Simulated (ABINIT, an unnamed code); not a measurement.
# CsH: heat capacity C_V against temperature, fitted and tested on a withheld row

The database entry behind the starting cell differs from later determinations by our own check (0.1 to 0.3 % short, probably kX units), so it need not match the best structure at ambient conditions.

System: CsH, 1 Cs and 1 H in the cell, space group Fm-3m. Cell as run: a = 4.310, b = 4.310, c = 4.310 Å, angles 60.0, 60.0, 60.0°, 2 atoms. From the study “CsH (Fm-3m): the gap against temperature”.

Method: DFT LDA, scalar-relativistic, plane waves, PseudoDojo norm-conserving pseudopotentials (ABINIT 10.8.3). Settings shared by all rows: cutoff 31 Ha, 6×6×6 k-mesh, nonlocal form spherical harmonics, fixed occupations, 2×2×2 q-mesh, DOS mesh 13×13×13. Electron-phonon coupling alone, on the mass shell and without the expansion of the lattice, changes the 1.75 eV Kohn-Sham gap of CsH (Fm-3m) by -130 meV at 0 K and by -60 meV at 300 K, in the last sum; the other sums gave +51, -71 and -121 meV at 0 K, so the value is not converged. These are harmonic frequencies at zero temperature: anharmonic shifts and linewidths and thermal expansion are left out. Spin-orbit coupling is left out, which can matter for the heavy elements here. The q mesh stands for a supercell only 8.6 Å across, so branches between the solved wavevectors are rough.

Harmonic thermodynamic functions per atom, summed over the density of states scaled to three modes an atom; melting is ignored.

The table, with one value held back:

| temperature (K) | heat capacity C_V (J/mol-atom/K) |
| --- | --- |
| 0 | 0.00 |
| 50 | 10.90 |
| 100 | 12.33 |
| 200 | 16.08 |
| 300 | 19.41 |
| 400 | 21.35 |
| 500 | 22.48 |
| 600 | 23.16 |
| 700 | ? |
| 800 | 23.90 |
| 900 | 24.11 |
| 1000 | 24.26 |

Q: Choose a law, fit it, and give the withheld heat capacity C_V (temperature = 700 K).

**Law.** At high temperature the harmonic heat capacity approaches 3R as C_V = 3R (1 − Θ²/20T² + b/T⁴), a parabola in 1/T², with Θ the second-moment Debye temperature. Only rows above 0.85 × 3R are used. In symbols, C_V = c0 + c1 w + c2 w², w = 10⁴/T², with heat capacity C_V in J/mol-atom/K.

**Fit.** Least squares on 6 rows gives c0 = 24.9258, c1 = -68.4092 and c2 = 179.324.

| temperature (K) | w | computed | fit | computed − fit |
| --- | --- | --- | --- | --- |
| 400 | 0.0625 | 21.35 | 21.351 | -0.001 |
| 500 | 0.04 | 22.48 | 22.476 | 0.004 |
| 600 | 0.027778 | 23.16 | 23.164 | -0.004 |
| 800 | 0.015625 | 23.90 | 23.901 | -0.001 |
| 900 | 0.012346 | 24.11 | 24.109 | 0.001 |
| 1000 | 0.01 | 24.26 | 24.260 | 0.000 |

The intercept, 24.93, stands against 3R = 24.94 J/(mol K). From the linear term, Θ = √(−20 × 10⁴ c1 / c0) = 741 K.

**Prediction.** At temperature = 700 K, w = 0.020408, so the law predicts 23.604 J/mol-atom/K. The computed value is 23.60 J/mol-atom/K, within one unit of its last digit of the prediction. The row lies between fitted rows, so this is an interpolation. The miss is of the size of the rounding of the printed values.

Measured cost of this study's runs, whether or not they are used above (ABINIT, LDA, CsH, 2 atoms, k-mesh 6×6×6, cutoff 31 Ha), on shared hosts:

| run | q-mesh | hardware | wall time |
| --- | --- | --- | --- |
| single point | – | 2 MPI ranks of Arm Neoverse N1 | 16 s |
| phonons by linear response | 2×2×2 | 2 MPI ranks of Arm Neoverse N1 | 11 min |
| phonon density of states | 2×2×2 | 1 thread of Arm Neoverse N1 | 2.3 s |

Each time is that of one step. Some steps read the files of earlier runs, which need not all be listed here.

[Hosts, paths, dates, database ids (printed as entryN), source tags and the programs' standing remarks are cut or masked in the printed files.]
